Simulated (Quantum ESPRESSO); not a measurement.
# Angle-resolved view of the (100) face of bcc Cs (6-atom slab), part 3 of 6

Wanted: the bands by layer, the work function or ionisation potential, and valence spectra of the (100) face of bcc Cs (6-atom slab). Spin–orbit coupling is left out of the bands unless a step names it.

Quantum ESPRESSO 7.5; DFT, PBEsol, plane waves, ultrasoft GBRV pseudopotentials, scalar-relativistic.

So far. Step 2 (The crystal that the slab is cut from): The run ends at a pressure of -0.05 GPa.

## Step 4: Self-consistent run

The self-consistent run comes first.

The input, scf.in:

```
&control
  calculation = 'scf'
  prefix = 'pes'
  outdir = './tmp'
  pseudo_dir = './pp'
  tprnfor = .true.
/
&system
  ibrav = 0
  nat = 6
  ntyp = 1
  ecutwfc = 40.0
  ecutrho = 200.0
  occupations = 'smearing'
  nbnd = 61
  smearing = 'fd'
  degauss = 0.00367
/
&electrons
  conv_thr = 3.6e-08
  mixing_beta = 0.3
  electron_maxstep = 120
  mixing_mode = 'local-TF'
/
ATOMIC_SPECIES
Cs 132.9055 cs_pbesol_v1.uspp.F.UPF
CELL_PARAMETERS angstrom
 6.066999760 0.000000000 0.000000000
 0.000000000 6.066999760 0.000000000
 0.000000000 0.000000000 28.167496400
ATOMIC_POSITIONS crystal
Cs 1.000000000 1.000000000 0.769237660
Cs 0.500000000 0.500000000 0.661542620
Cs 1.000000000 1.000000000 0.553847570
Cs 0.500000000 0.500000000 0.446152520
Cs 1.000000000 1.000000000 0.338457470
Cs 0.500000000 0.500000000 0.230762420
K_POINTS automatic
6 6 1 0 0 0
```

Started as:

```console
> OMP_NUM_THREADS=1 mpirun -n 4 pw.x -nk 4 -in scf.in > scf.out
```

What it wrote:

```text
[banner, memory and clock lines left out]
Program PWSCF v.7.5 starts

          URL

     Message from routine setup:
     using ibrav=0 with symmetry is DISCOURAGED, use correct ibrav instead

     G-vector sticks info

     bravais-lattice index     =            0
     lattice parameter (alat)  =      11.4650  a.u.
     unit-cell volume          =    6996.6928 (a.u.)^3
     number of atoms/cell      =            6
     number of atomic types    =            1
     number of electrons       =        54.00
     number of Kohn-Sham states=           61
     kinetic-energy cutoff     =      40.0000  Ry
     charge density cutoff     =     200.0000  Ry
     scf convergence threshold =      3.6E-08
     mixing beta               =       0.3000
     number of iterations used =            8  local-TF  mixing
     Exchange-correlation= SLA  PW   PSX  PSC
                           (   1   4  10   8   0   0   0)

     celldm(1)=  11.464968  celldm(2)=   0.000000  celldm(3)=   0.000000
     celldm(4)=   0.000000  celldm(5)=   0.000000  celldm(6)=   0.000000

     crystal axes: (cart. coord. in units of alat)
               a(1) = (   1.000000   0.000000   0.000000 )
               a(2) = (   0.000000   1.000000   0.000000 )
               a(3) = (   0.000000   0.000000   4.642739 )

     reciprocal axes: (cart. coord. in units 2 pi/alat)
               b(1) = (  1.000000  0.000000  0.000000 )
               b(2) = (  0.000000  1.000000  0.000000 )
               b(3) = (  0.000000  0.000000  0.215390 )

     PseudoPot. # 1 for Cs read from file:
     ./pp/cs_pbesol_v1.uspp.F.UPF
     Pseudo is Ultrasoft + core correction, Zval =  9.0
     Generated by new atomic code, or converted to UPF format
     Using radial grid of  905 points,  6 beta functions with:
                l(1) =   0
                l(2) =   0
                l(3) =   1
                l(4) =   1
                l(5) =   2
                l(6) =   2
     Q(r) pseudized with  6 coefficients,  rinner =    1.500   1.500   1.500
                                                       1.500   1.500

     atomic species   valence    mass     pseudopotential
     Cs                9.00   132.90550     Cs( 1.00)

     16 Sym. Ops., with inversion, found ( 8 have fractional translation)

   Cartesian axes

     site n.     atom                  positions (alat units)
         1        Cs     tau(   1) = (   1.0000000   1.0000000   3.5713697  )
         2        Cs     tau(   2) = (   0.5000000   0.5000000   3.0713697  )
         3        Cs     tau(   3) = (   1.0000000   1.0000000   2.5713697  )
         4        Cs     tau(   4) = (   0.5000000   0.5000000   2.0713697  )
         5        Cs     tau(   5) = (   1.0000000   1.0000000   1.5713697  )
         6        Cs     tau(   6) = (   0.5000000   0.5000000   1.0713697  )

     number of k points=    10  Fermi-Dirac smearing, width (Ry)=  0.0037
                       cart. coord. in units 2pi/alat
        k(    1) = (   0.0000000   0.0000000   0.0000000), wk =   0.0555556
        k(    2) = (   0.0000000   0.1666667   0.0000000), wk =   0.2222222
        k(    3) = (   0.0000000   0.3333333   0.0000000), wk =   0.2222222
        k(    4) = (   0.0000000  -0.5000000   0.0000000), wk =   0.1111111
        k(    5) = (   0.1666667   0.1666667   0.0000000), wk =   0.2222222
        k(    6) = (   0.1666667   0.3333333   0.0000000), wk =   0.4444444
        k(    7) = (   0.1666667  -0.5000000   0.0000000), wk =   0.2222222
        k(    8) = (   0.3333333   0.3333333   0.0000000), wk =   0.2222222
        k(    9) = (   0.3333333  -0.5000000   0.0000000), wk =   0.2222222
        k(   10) = (  -0.5000000  -0.5000000   0.0000000), wk =   0.0555556

     Dense  grid:   334227 G-vectors     FFT dimensions: (  54,  54, 240)

     Smooth grid:   239123 G-vectors     FFT dimensions: (  48,  48, 216)

     Initial potential from superposition of free atoms

     starting charge      53.7735, renormalised to      54.0000

     negative rho (up, down):  7.219E-04 0.000E+00
     Starting wfcs are   78 randomized atomic wfcs

     per-process dynamical memory:   322.3 Mb

     Self-consistent Calculation

     iteration #  1     ecut=    40.00 Ry     beta= 0.30
     Davidson diagonalization with overlap
     ethr =  1.00E-02,  avg # of iterations =  3.0

     Threshold (ethr) on eigenvalues was too large:
     Diagonalizing with lowered threshold

     Davidson diagonalization with overlap
     ethr =  2.81E-04,  avg # of iterations =  4.5

     negative rho (up, down):  1.009E-05 0.000E+00

     total energy              =    -377.34958867 Ry
     estimated scf accuracy    <       0.15190933 Ry

     iteration #  2     ecut=    40.00 Ry     beta= 0.30
     Davidson diagonalization with overlap
     ethr =  2.81E-04,  avg # of iterations =  1.7

     total energy              =    -377.33199701 Ry
     estimated scf accuracy    <       0.11044171 Ry

     iteration #  3     ecut=    40.00 Ry     beta= 0.30
     Davidson diagonalization with overlap
     ethr =  2.05E-04,  avg # of iterations =  6.4

     total energy              =    -377.33963788 Ry
     estimated scf accuracy    <       0.00566949 Ry

     iteration #  4     ecut=    40.00 Ry     beta= 0.30
     Davidson diagonalization with overlap
     ethr =  1.05E-05,  avg # of iterations =  8.1

     total energy              =    -377.33909212 Ry
     estimated scf accuracy    <       0.01634181 Ry

     iteration #  5     ecut=    40.00 Ry     beta= 0.30
     Davidson diagonalization with overlap
     ethr =  1.05E-05,  avg # of iterations =  2.6

     total energy              =    -377.33968627 Ry
     estimated scf accuracy    <       0.00249848 Ry

     iteration #  6     ecut=    40.00 Ry     beta= 0.30
     Davidson diagonalization with overlap
     ethr =  4.63E-06,  avg # of iterations =  3.8

     total energy              =    -377.33967900 Ry
     estimated scf accuracy    <       0.00147051 Ry

     iteration #  7     ecut=    40.00 Ry     beta= 0.30
     Davidson diagonalization with overlap
     ethr =  2.72E-06,  avg # of iterations =  4.8

     negative rho (up, down):  4.848E-08 0.000E+00

     total energy              =    -377.33981303 Ry
     estimated scf accuracy    <       0.00011358 Ry

     iteration #  8     ecut=    40.00 Ry     beta= 0.30
     Davidson diagonalization with overlap
     ethr =  2.10E-07,  avg # of iterations =  5.2

     negative rho (up, down):  6.849E-05 0.000E+00

     total energy              =    -377.33982714 Ry
     estimated scf accuracy    <       0.00002132 Ry

     iteration #  9     ecut=    40.00 Ry     beta= 0.30
     Davidson diagonalization with overlap
     ethr =  3.95E-08,  avg # of iterations =  6.3

     negative rho (up, down):  4.274E-06 0.000E+00

     total energy              =    -377.33983613 Ry
     estimated scf accuracy    <       0.00000386 Ry

     iteration # 10     ecut=    40.00 Ry     beta= 0.30
     Davidson diagonalization with overlap
     ethr =  7.15E-09,  avg # of iterations =  3.3

     negative rho (up, down):  1.200E-05 0.000E+00

     total energy              =    -377.33983736 Ry
     estimated scf accuracy    <       0.00000147 Ry

     iteration # 11     ecut=    40.00 Ry     beta= 0.30
     Davidson diagonalization with overlap
     ethr =  2.71E-09,  avg # of iterations =  2.5

     negative rho (up, down):  1.897E-05 0.000E+00

     total energy              =    -377.33983731 Ry
     estimated scf accuracy    <       0.00000054 Ry

     iteration # 12     ecut=    40.00 Ry     beta= 0.30
     Davidson diagonalization with overlap
     ethr =  9.91E-10,  avg # of iterations =  4.0

     negative rho (up, down):  2.311E-05 0.000E+00

     total energy              =    -377.33983730 Ry
     estimated scf accuracy    <       0.00000010 Ry

     iteration # 13     ecut=    40.00 Ry     beta= 0.30
     Davidson diagonalization with overlap
     ethr =  1.91E-10,  avg # of iterations =  3.8

     negative rho (up, down):  1.967E-05 0.000E+00

     End of self-consistent calculation

          k = 0.0000 0.0000 0.0000 ( 29999 PWs)   bands (ev):

   -23.3379 -23.3379 -23.0147 -23.0082 -22.9969 -22.9966 -10.1276 -10.1276
   -10.0890 -10.0890 -10.0890 -10.0890  -9.8291  -9.8205  -9.8205  -9.8096
    -9.7856  -9.7856  -9.7741  -9.7506  -9.7506  -9.7394  -9.7313  -9.7313
    -0.7905  -0.4945  -0.0250   0.5481   1.0614   1.3969   1.5240   1.7232
     1.9170   2.0794   2.0800   2.5973   3.0778   3.0778   3.1235   3.1235
     3.1719   3.2144   3.2144   3.2238   3.2653   3.2653   3.3940   3.5254
     3.5254   3.5562   3.6513   3.6670   3.8468   3.8687   4.1075   4.1075
     4.1829   4.2097   4.2097   4.2660   4.3775

          k = 0.0000 0.1667 0.0000 ( 29901 PWs)   bands (ev):

   -23.3378 -23.3378 -23.0140 -23.0083 -22.9969 -22.9968 -10.1276 -10.1276
   -10.0954 -10.0953 -10.0880 -10.0880  -9.8364  -9.8332  -9.8145  -9.8010
    -9.7992  -9.7833  -9.7616  -9.7599  -9.7526  -9.7368  -9.7364  -9.7328
    -0.6360  -0.3503   0.1020   0.6541   1.1537   1.4777   1.5139   1.6770
     1.9745   2.0004   2.1280   2.3813   2.7722   2.8770   2.9065   2.9192
     3.0271   3.1253   3.1278   3.1297   3.1666   3.3352   3.3542   3.3688
     3.5121   3.5396   3.6807   3.7915   3.8607   3.8676   4.1230   4.1522
     4.1783   4.2473   4.3334   4.3586   4.3721

          k = 0.0000 0.3333 0.0000 ( 29885 PWs)   bands (ev):

   -23.3376 -23.3376 -23.0122 -23.0088 -22.9971 -22.9971 -10.1276 -10.1276
   -10.1079 -10.1079 -10.0860 -10.0860  -9.8526  -9.8482  -9.8062  -9.8040
[...]
4.3431   4.4027   4.4268   4.5760   4.5776

          k = 0.0000-0.5000 0.0000 ( 29872 PWs)   bands (ev):

[...]
4.4162   4.4162   4.5747   4.5747   4.6055

          k = 0.1667 0.1667 0.0000 ( 29938 PWs)   bands (ev):

[...]
4.2132   4.2457   4.2622   4.3452   4.5535

          k = 0.1667 0.3333 0.0000 ( 29915 PWs)   bands (ev):

[...]
4.4218   4.4671   4.4727   4.5218   4.5986

          k = 0.1667-0.5000 0.0000 ( 29846 PWs)   bands (ev):

[...]
4.4523   4.4523   4.5705   4.5706   4.7815

          k = 0.3333 0.3333 0.0000 ( 29872 PWs)   bands (ev):

[...]
4.4503   4.4594   4.4842   4.5045   4.5683

          k = 0.3333-0.5000 0.0000 ( 29858 PWs)   bands (ev):

[...]
3.8735   3.8735   4.0753   4.0754   4.1648   4.1648   4.4105   4.4105
     4.4696   4.4697   4.5756   4.5764   4.6665

          k =-0.5000-0.5000 0.0000 ( 29912 PWs)   bands (ev):

   -23.3371 -23.3371 -23.0097 -23.0097 -22.9968 -22.9968 -10.1216 -10.1216
   -10.1119 -10.1119 -10.1119 -10.1119  -9.8598  -9.8598  -9.8130  -9.8130
    -9.7917  -9.7917  -9.7775  -9.7775  -9.7649  -9.7649  -9.7355  -9.7355
     0.9571   0.9571   1.2760   1.2760   1.6797   1.6797   1.7172   1.7172
     1.7209   1.7209   1.8037   1.8037   2.0061   2.0061   2.2751   2.2751
     2.5675   2.5675   2.5823   2.5823   2.8957   2.8957   3.5535   3.5535
     3.9696   3.9696   4.0501   4.0501   4.2663   4.2663   4.5023   4.5023
     4.5356   4.5356   4.7296   4.7397   4.7718

     the Fermi energy is     0.8134 ev

!    total energy              =    -377.33983740 Ry
     estimated scf accuracy    <       0.00000001 Ry
     smearing contrib. (-TS)   =      -0.00448553 Ry
     internal energy E=F+TS    =    -377.33535187 Ry

     The total energy is F=E-TS. E is the sum of the following terms:
     one-electron contribution =    -425.37933350 Ry
     hartree contribution      =     217.54463094 Ry
     xc contribution           =    -179.65164035 Ry
     ewald contribution        =      10.15099104 Ry

     convergence has been achieved in  13 iterations

     negative rho (up, down):  1.967E-05 0.000E+00

     Forces acting on atoms (cartesian axes, Ry/au):

     atom    1 type  1   force =     0.00000000    0.00000000    0.00009085
     atom    2 type  1   force =     0.00000000    0.00000000   -0.00085820
     atom    3 type  1   force =     0.00000000    0.00000000    0.00040043
     atom    4 type  1   force =     0.00000000    0.00000000   -0.00040043
     atom    5 type  1   force =     0.00000000    0.00000000    0.00085820
     atom    6 type  1   force =     0.00000000    0.00000000   -0.00009085

     Total force =     0.001345     Total SCF correction =     0.000038

     XML data file, charge density, pseudopotentials, collected wavefunctions

                                        0.00s GPU  (     208 calls)
```

It took 2.4 min on 4 MPI ranks of Intel Xeon Platinum 8488C (Sapphire Rapids), shared host.

## Step 5: Planar potential and vacuum level

pp.x writes the bare plus Hartree potential and average.x takes its planar mean, whose flat part in the vacuum is the vacuum level.

The input, pp.in:

```
&inputpp
  prefix = 'pes'
  outdir = './tmp'
  filplot = 'v.dat'
  plot_num = 11
/
```

The input, average.in:

```
1
v.dat
1.0
400
3
3.779
```

Started as:

```console
> OMP_NUM_THREADS=1 pp.x -in pp.in > pp.out
> OMP_NUM_THREADS=1 average.x < average.in > average.out
```

What it wrote:

```text
[banner, memory and clock lines left out]
Program POST-PROC v.7.5 starts

          URL

     ./tmp/pes.save/

     IMPORTANT: XC functional enforced from input :
     Exchange-correlation= PBESOL
                           (   1   4  10   8   0   0   0)
     Any further DFT definition will be discarded
     Please, verify this is what you really want

     G-vector sticks info

     negative rho (up, down):  1.967E-05 0.000E+00

     Calling punch_plot, plot_num =  11
     Writing data to file  v.dat
     Message from routine chdens:
     namelist plot not found or invalid, exiting
```

Run time: 4.9 s. Hardware: 1 MPI rank.

This step gave:

```yaml
work_function_upper_face: 1.999 eV
work_function_lower_face: 1.999 eV
```

The planar mean, electrostatic potential oscillates, so the rows of the table below give means over windows of 3.03 Å about each position, cut where the curve ends. Its maxima inside the range that stand out by 2 % of the span (Å: eV): 8.0: 0.943, 11.1: 0.964, 14.1: 0.957, 17.1: 0.964, 20.1: 0.943. Its minima: 6.5: -7.33, 9.5: -7.12, 12.5: -7.14, 15.6: -7.14, 18.7: -7.12, 21.7: -7.33.

From the Fermi level. Planar mean, electrostatic potential against z; means over each step:

| z (Å) | planar mean, electrostatic potential (eV) |
| --- | --- |
| 1.51 | 1.99 |
| 4.54 | 0.906 |
| 7.58 | -2.31 |
| 10.61 | -2.23 |
| 13.64 | -2.24 |
| 16.67 | -2.23 |
| 19.70 | -2.25 |
| 22.73 | -1.54 |
| 25.76 | 1.96 |

[end of part 3 of 6]

[Logs are printed without paths, hosts, clocks, repeated set-up lines and the standing remarks that a program may print on its own settings, such as how far it seeks lower states.]

[Hosts, paths, dates, database ids (printed as entryN), source tags and the programs' standing remarks are cut or masked in the printed files.]

[Maps of the electrostatic potential energy from the unnamed code leave out the sawtooth potential of an applied field or a dipole correction, so their vacuum need not be flat; work functions include it.]
